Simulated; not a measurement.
# The hydrogen interstitial H_i (bond centre, by F) in NaLaF4 (P1) at charge +1

One charge state (+1) of a hydrogen interstitial in NaLaF4 (P1), run in a cell of 72 host atoms with 1 H put in.

Calculated with an electronic-structure code; plane-wave PAW DFT, PBEsol; relaxation and single points of a defect supercell at fixed charge in a uniform background.

This is a report of a sequence of runs, with most program output left out.

### Step 1. The starting structure

The cell holds 73 atoms: 12 Na, 12 La, 48 F and 1 H. Its edges and angles: a = 10.630 Å, b = 9.770 Å, c = 9.759 Å, α = 101.8°, β = 90.2°, γ = 90.0°. It derives from NaLaF4 (space group P1). Nearest the centre at fractional (0.422, 0.423, 0.519): H73 at 0.00 Å, Na1 at 1.18 Å, F39 at 1.22 Å, F49 at 2.28 Å, F61 at 2.28 Å, F29 at 2.84 Å, F42 at 2.87 Å, La23 at 2.91 Å. The cell carries charge +1.

Screening for the image-charge correction: ε∞ = principal values (2.46, 2.47, 2.57), ε0 = principal values (8.80, 9.09, 15.68), computed on the host (DFPT, PBEsol).

The cell's shortest repeat is 9.8 Å.

### Step 2. Geometry, PBEsol

Each atom starts 0.05 Å or so off its site in a random direction. Forces are taken at one point at (¼, ¼, ¼). The cell holds 1 electron fewer than the neutral one, with a uniform background that keeps it neutral on the whole.

Contents of qp1.relax/input.yaml:

```yaml
crystal:
  lattice:
    - [-0.02526621, 8.61811788, 6.22362966]
    - [6.16833309, -4.42122477, 6.15307717]
    - [6.14437863, 4.4282739, -6.15502554]
  atoms:
    - { symbol: Na, position: [0.32437409, 0.41515784, 0.5756916] }
    - { symbol: Na, position: [0.32437409, 0.91515784, 0.0756916] }
    - { symbol: Na, position: [0.82437409, 0.41515784, 0.0756916] }
    - { symbol: Na, position: [0.82437409, 0.91515784, 0.5756916] }
    - { symbol: Na, position: [0.34344639, 0.17068403, 0.8358364] }
    - { symbol: Na, position: [0.34344639, 0.67068403, 0.3358364] }
    - { symbol: Na, position: [0.84344639, 0.17068403, 0.3358364] }
    - { symbol: Na, position: [0.84344639, 0.67068403, 0.8358364] }
    - { symbol: Na, position: [0.16837973, 0.11372586, 0.38420126] }
    - { symbol: Na, position: [0.16837973, 0.61372586, 0.88420126] }
    - { symbol: Na, position: [0.66837973, 0.11372586, 0.88420126] }
    - { symbol: Na, position: [0.66837973, 0.61372586, 0.38420126] }
    - { symbol: La, position: [0.49795306, 0.49663214, 0.00504259] }
    - { symbol: La, position: [0.49795306, 0.99663214, 0.50504259] }
    - { symbol: La, position: [0.99795306, 0.49663214, 0.50504259] }
    - { symbol: La, position: [0.99795306, 0.99663214, 0.00504259] }
    - { symbol: La, position: [0.00200562, 0.24717922, 0.75168542] }
    - { symbol: La, position: [0.00200562, 0.74717922, 0.25168542] }
    - { symbol: La, position: [0.50200562, 0.24717922, 0.25168542] }
    - { symbol: La, position: [0.50200562, 0.74717922, 0.75168542] }
    - { symbol: La, position: [0.16483388, 0.36756009, 0.13344806] }
    - { symbol: La, position: [0.16483388, 0.86756009, 0.63344806] }
    - { symbol: La, position: [0.66483388, 0.36756009, 0.63344806] }
    - { symbol: La, position: [0.66483388, 0.86756009, 0.13344806] }
    - { symbol: F, position: [0.1850295, 0.12067647, 0.65414347] }
    - { symbol: F, position: [0.1850295, 0.62067647, 0.15414347] }
    - { symbol: F, position: [0.6850295, 0.12067647, 0.15414347] }
    - { symbol: F, position: [0.6850295, 0.62067647, 0.65414347] }
    - { symbol: F, position: [0.18221622, 0.39138511, 0.38586953] }
    - { symbol: F, position: [0.18221622, 0.89138511, 0.88586953] }
    - { symbol: F, position: [0.68221622, 0.39138511, 0.88586953] }
    - { symbol: F, position: [0.68221622, 0.89138511, 0.38586953] }
    - { symbol: F, position: [0.01866479, 0.19578882, 0.19288619] }
    - { symbol: F, position: [0.01866479, 0.69578882, 0.69288619] }
    - { symbol: F, position: [0.51866479, 0.19578882, 0.69288619] }
    - { symbol: F, position: [0.51866479, 0.69578882, 0.19288619] }
    - { symbol: F, position: [0.02118465, 0.42890785, 0.95898118] }
    - { symbol: F, position: [0.02118465, 0.92890785, 0.45898118] }
    - { symbol: F, position: [0.52118465, 0.42890785, 0.45898118] }
    - { symbol: F, position: [0.52118465, 0.92890785, 0.95898118] }
    - { symbol: F, position: [0.29751168, 0.17192842, 0.1620789] }
    - { symbol: F, position: [0.29751168, 0.67192842, 0.6620789] }
    - { symbol: F, position: [0.79751168, 0.17192842, 0.6620789] }
    - { symbol: F, position: [0.79751168, 0.67192842, 0.1620789] }
    - { symbol: F, position: [0.29415693, 0.40264812, 0.93662195] }
    - { symbol: F, position: [0.29415693, 0.90264812, 0.43662195] }
    - { symbol: F, position: [0.79415693, 0.40264812, 0.43662195] }
    - { symbol: F, position: [0.79415693, 0.90264812, 0.93662195] }
    - { symbol: F, position: [0.37697411, 0.19038638, 0.44534775] }
    - { symbol: F, position: [0.37697411, 0.69038638, 0.94534775] }
    - { symbol: F, position: [0.87697411, 0.19038638, 0.94534775] }
    - { symbol: F, position: [0.87697411, 0.69038638, 0.44534775] }
    - { symbol: F, position: [0.37736083, 0.44868851, 0.20915407] }
    - { symbol: F, position: [0.37736083, 0.94868851, 0.70915407] }
    - { symbol: F, position: [0.87736083, 0.44868851, 0.70915407] }
    - { symbol: F, position: [0.87736083, 0.94868851, 0.20915407] }
    - { symbol: F, position: [0.49438018, 0.24550823, 1.00164867] }
    - { symbol: F, position: [0.49438018, 0.74550823, 0.50164867] }
    - { symbol: F, position: [0.99438018, 0.24550823, 0.50164867] }
    - { symbol: F, position: [0.99438018, 0.74550823, 1.00164867] }
    - { symbol: F, position: [0.48159977, 0.48922867, 0.74781073] }
    - { symbol: F, position: [0.48159977, 0.98922867, 0.24781073] }
    - { symbol: F, position: [0.98159977, 0.48922867, 0.24781073] }
    - { symbol: F, position: [0.98159977, 0.98922867, 0.74781073] }
    - { symbol: F, position: [0.13300658, 0.42948456, 0.68539601] }
    - { symbol: F, position: [0.13300658, 0.92948456, 0.18539601] }
    - { symbol: F, position: [0.63300658, 0.42948456, 0.18539601] }
    - { symbol: F, position: [0.63300658, 0.92948456, 0.68539601] }
    - { symbol: F, position: [0.13691999, 0.17442769, 0.93415522] }
    - { symbol: F, position: [0.13691999, 0.67442769, 0.43415522] }
    - { symbol: F, position: [0.63691999, 0.17442769, 0.43415522] }
    - { symbol: F, position: [0.63691999, 0.67442769, 0.93415522] }
    - { symbol: H, position: [0.42166, 0.422529, 0.518846] }
  host:
    repeats: [1, 1, 1]
    atoms:
      - { symbol: Na, position: [0.32437409, 0.41515784, 0.5756916] }
      - { symbol: Na, position: [0.32437409, 0.91515784, 0.0756916] }
      # ... 70 more atoms of the perfect host
total_charge: 1
basis:
  ecutwfc: 420
  xc_grid: 2
hamiltonian:
  xc: pbesol
kpoints:
  mp_grid: { grid: [1, 1, 1], shift: [0.25, 0.25, 0.25] }
scf:
  occupations: { method: fixed }
  max_iter: 60
output:
  forces: true
  charged_corrections:
    epsilon: [[2.47, 0.0, 0.0], [0.0, 2.5, -0.05], [0.0, -0.05, 2.53]]
    static_epsilon: [[9.07, 0.02, -0.16], [0.02, 10.99, -3.19], [-0.16, -3.19, 13.51]]
    defect_position: [0.42166, 0.422529, 0.518846]
relax:
  f_tol: 0.02
  max_steps: 80
  random_displacement: { amplitude: 0.05, seed: 7200 }
checkpoint:
  write: "../qp1.relax.run"
  compress: false
  write_wavefunctions: true
  write_every: 100000
```

Command:

```console
$ dft run input.yaml --threads 4 --pin off --max-ram 7536MiB --backend cpu --events-out ev --progress --plain --runs-dir out
```

Elapsed: 1.9 min, on 4 threads of Intel Xeon 6975P-C (Granite Rapids), shared host; peak memory 2.3 GiB; 7.2 min of CPU time.

Step by step:

```csv
step,energy less that of the first step (eV),largest force component (eV/Å)
1,0.0000,9.3593
2,-2.2560,7.0847
3,-3.4787,3.8196
4,-4.0153,1.5312
5,-4.3943,1.5142
6,-4.6696,1.3592
7,-4.9411,0.3991
8,-5.0895,0.5713
9,-5.1910,0.3672
10,-5.2665,0.2131
11,-5.3001,0.4143
12,-5.3081,0.4154
13,-5.3267,0.0613
14,-5.3267,0.0612
15,-5.3279,0.0186
```

The atoms that moved most (Å, from the sites as typed, ahead of the random displacement, the mean shift of all atoms taken out):

```csv
atom,dx,dy,dz,length
H73,-1.124,0.362,-0.531,1.294
F39,-0.152,-0.161,-0.529,0.574
Na1,0.402,-0.209,-0.074,0.459
La19,-0.238,0.004,0.157,0.285
Na12,0.028,-0.021,0.191,0.195
Na9,0.016,-0.127,-0.113,0.171
F65,0.126,-0.089,-0.058,0.164
F57,-0.092,-0.005,0.115,0.147
```

The largest force component ends at 0.0186 eV/Å, within the tolerance of 0.02 eV/Å. The energy fell by 5.33 eV, counted from the randomly displaced start.

Neighbours of H73 at the end:

```csv
atom,distance (Å)
F49,1.079
F39,1.212
Na1,2.217
F71,2.488
La19,2.542
F35,2.626
F29,2.896
La23,3.087
F61,3.092
La14,3.145
```

Among the atoms that came to bonding distance: F49–H73 1.08 Å (from 2.28).

### Step 3. Levels and charges at this geometry

The relaxed structure is kept and the sampling changed to a 2×2×2 shifted mesh. This run also reports how far each state near the gap is spread.

The sampling is now a 2×2×2 shifted mesh.

Contents of qp1.point/input.yaml:

```yaml
crystal:
  checkpoint: "../qp1.relax.run"
  host: checkpoint
total_charge: 1
basis:
  ecutwfc: 420
  xc_grid: 2
hamiltonian:
  xc: pbesol
kpoints:
  mp_grid: { grid: [2, 2, 2], shift: [0.5, 0.5, 0.5] }
scf:
  occupations: { method: fermi_dirac, width: 0.01 }
  max_iter: 60
output:
  forces: true
  eigenvalues: true
  charged_corrections:
    epsilon: [[2.47, 0.0, 0.0], [0.0, 2.5, -0.05], [0.0, -0.05, 2.53]]
    static_epsilon: [[9.07, 0.02, -0.16], [0.02, 10.99, -3.19], [-0.16, -3.19, 13.51]]
    defect_position: [0.42166, 0.422529, 0.518846]
  eigenstates: { localisation: true }
  populations: true
  band_densities: [{ bands: [v1, v1] }, { bands: [c1, c1] }]
  write_density: true
  write_potential: true
  volumetric_format: npy
checkpoint:
  read: "../qp1.relax.run"
  write: "../qp1.point.run"
  compress: false
  write_wavefunctions: false
  write_every: 100000
```

The job ended after 40 s (4 threads; peak memory 5.8 GiB; 2.5 min of CPU time).

Under PBEsol at a 2×2×2 shifted mesh the largest force component on this structure is 0.02 eV/Å.

From eigenstates.tsv, first k-point; energies on the run's zero. The participation number counts the atoms that a state is spread over, of 73; bands count from 0.

```csv
spin,band,energy (eV),occupation,participation,largest share on,share
both,282,3.732,2.00,24.0,F51,0.10
both,283,3.750,2.00,19.9,F50,0.13
both,284,3.758,2.00,17.9,F52,0.12
both,285,3.783,2.00,17.0,F60,0.15
both,286,3.811,2.00,14.9,F51,0.16
both,287,3.853,2.00,12.4,F52,0.16
both,288,10.276,0.00,1.7,La19,0.77
both,289,10.321,0.00,1.5,La19,0.81
both,290,10.349,0.00,1.7,La19,0.77
both,291,10.376,0.00,2.0,La19,0.69
both,292,10.409,0.00,1.4,La19,0.85
```

Under PBEsol at the first k-point of a 2×2×2 shifted mesh, the highest filled state is spread over 12 of 73 atoms, and the lowest empty one, 6.42 eV above it, is spread over 2 of 73 atoms.

Löwdin populations of the atoms near the centre, and their excess over far atoms of the same element, which can also hold differences between inequivalent host sites (the log counts sites from 0):

```csv
atom,distance from the centre (Å),electrons,excess
F39,0.80,7.440,-0.015
H73,1.29,0.588,-
Na1,1.50,8.202,-0.007
F49,2.28,7.411,-0.044
F61,2.30,7.422,-0.033
F29,2.82,7.476,0.021
La23,2.93,9.829,0.007
F42,2.97,7.464,0.009
```

Smooth density of the highest filled band in the ac plane at fractional y = 0.423, through the centre, with atoms of Na and F within 0.45 Å of it.

Values in units of 1e-2 Å⁻³, 13 rows by 16 columns, each cell a mean:
```
4.8 0.6 0.0 0.0 0.4 0.4 0.0 0.0 0.0 0.0 0.0 0.0 0.0 0.0 0.0 1.0
0.2 0.1 0.0 0.0 0.1 0.1 0.0 0.0 0.0 0.0 0.2 0.1 0.0 0.0 0.0 0.0
0.0 0.0 0.1 0.0 0.0 0.0 0.0 0.0 0.0 0.0 0.0 0.0 0.0 0.0 0.0 0.0
0.0 1.1 4.6 0.2 0.0 0.0 0.0 0.0 0.0 0.0 0.0 0.0 0.0 0.0 0.1 0.0
0.0 0.8 2.9 0.2 0.0 0.0 0.0 0.0 0.0 0.0 0.0 0.0 0.0 0.0 0.0 0.0
0.0 0.0 0.1 0.0 0.0 0.0 0.0 0.0 0.0 0.0 0.0 0.0 0.0 0.0 0.0 0.0
0.1 0.0 0.0 0.0 0.0 0.0 0.0 0.0 0.0 0.0 0.0 0.0 0.3 0.1 0.0 0.0
0.0 0.0 1.3 3.1 0.1 0.0 0.0 0.0 0.0 0.0 0.0 0.1 1.3 0.3 0.0 0.0
0.0 0.0 0.4 0.9 0.1 0.0 0.0 0.0 0.0 0.0 0.0 0.0 0.0 0.0 0.0 0.0
0.1 0.0 0.0 0.0 0.0 0.0 0.1 0.0 0.0 0.0 0.1 0.0 0.0 0.0 0.0 0.2
0.1 0.0 0.0 0.1 0.0 0.1 0.3 0.0 0.0 0.2 0.4 0.1 0.0 0.0 0.0 0.1
0.0 0.0 0.0 0.1 0.0 0.0 0.0 0.0 0.0 0.0 0.0 0.0 0.0 0.0 0.0 0.0
1.2 0.1 0.0 0.0 0.0 0.0 0.0 0.0 0.0 0.0 0.0 0.0 0.0 0.0 0.0 0.4
```
Columns run along a (10.6 Å), rows up along c (9.8 Å). Atoms in or near the plane, at fractional coordinates: Na at (0.30, 0.60), Na at (0.83, 0.08), F at (0.18, 0.39), F at (0.68, 0.89), F at (0.02, 0.97), F at (0.48, 0.47), F at (0.30, 0.94), F at (0.79, 0.44), F at (0.38, 0.21), F at (0.87, 0.71), F at (0.12, 0.70), F at (0.63, 0.19).

Smooth density of the lowest empty band in the ac plane at fractional y = 0.423, through the centre, with atoms of Na and F within 0.45 Å of it.

Values in units of 1e-2 Å⁻³, 13 rows by 16 columns, each cell a mean:
```
0.0 0.0 0.0 0.0 0.0 0.0 0.0 1.0 1.1 0.0 0.0 0.0 0.0 0.0 0.0 0.0
0.0 0.0 0.0 0.0 0.0 0.0 0.0 0.0 0.0 0.0 0.0 0.0 0.0 0.0 0.0 0.0
0.0 0.0 0.0 0.0 0.0 0.0 0.0 0.0 0.0 0.0 0.0 0.0 0.0 0.0 0.0 0.0
0.0 0.0 0.0 0.0 0.0 0.0 0.0 0.0 0.0 0.0 0.2 0.0 0.0 0.0 0.0 0.0
0.0 0.0 0.0 0.0 0.0 0.0 0.0 0.0 0.0 0.0 0.4 0.3 0.0 0.0 0.0 0.0
0.0 0.0 0.0 0.0 0.0 0.0 0.0 0.0 0.0 0.0 0.1 0.0 0.0 0.0 0.0 0.0
0.0 0.0 0.0 0.0 0.0 0.0 0.0 0.1 0.0 0.0 0.0 0.0 0.0 0.0 0.0 0.0
0.0 0.0 0.0 0.0 0.0 0.0 0.0 0.0 0.0 0.0 0.0 0.0 0.0 0.0 0.0 0.0
0.0 0.0 0.0 0.0 0.0 0.0 0.0 0.2 0.4 0.1 0.0 0.0 0.0 0.0 0.0 0.0
0.0 0.0 0.0 0.0 0.0 0.0 0.0 0.2 0.4 0.1 0.0 0.0 0.0 0.0 0.0 0.0
0.0 0.0 0.1 0.1 0.0 0.1 0.2 0.1 0.1 0.1 0.3 0.0 0.0 0.0 0.0 0.0
0.0 0.0 0.0 0.2 0.1 0.0 0.0 0.7 1.0 0.1 0.1 0.0 0.0 0.0 0.0 0.0
0.0 0.0 0.0 0.0 0.0 0.0 0.0 0.8 1.3 0.0 0.0 0.0 0.0 0.0 0.0 0.0
```
Columns run along a (10.6 Å), rows up along c (9.8 Å). Atoms in or near the plane, at fractional coordinates: Na at (0.30, 0.60), Na at (0.83, 0.08), F at (0.18, 0.39), F at (0.68, 0.89), F at (0.02, 0.97), F at (0.48, 0.47), F at (0.30, 0.94), F at (0.79, 0.44), F at (0.38, 0.21), F at (0.87, 0.71), F at (0.12, 0.70), F at (0.63, 0.19).

(Part 1 of 2 ends here.)

[Logs are printed without paths, hosts, clocks, repeated set-up lines and the standing remarks that a program may print on its own settings, such as how far it seeks lower states.]

[Hosts, paths, dates, database ids (printed as entryN), source tags and the programs' standing remarks are cut or masked in the printed files.]

[A defect's name tells the site on which it was built; relaxed atoms can leave that site.]

[For some hosts the program warned that the k-mesh of the response run may be too coarse for force constants and the static dielectric constant; such warnings are not shown here.]
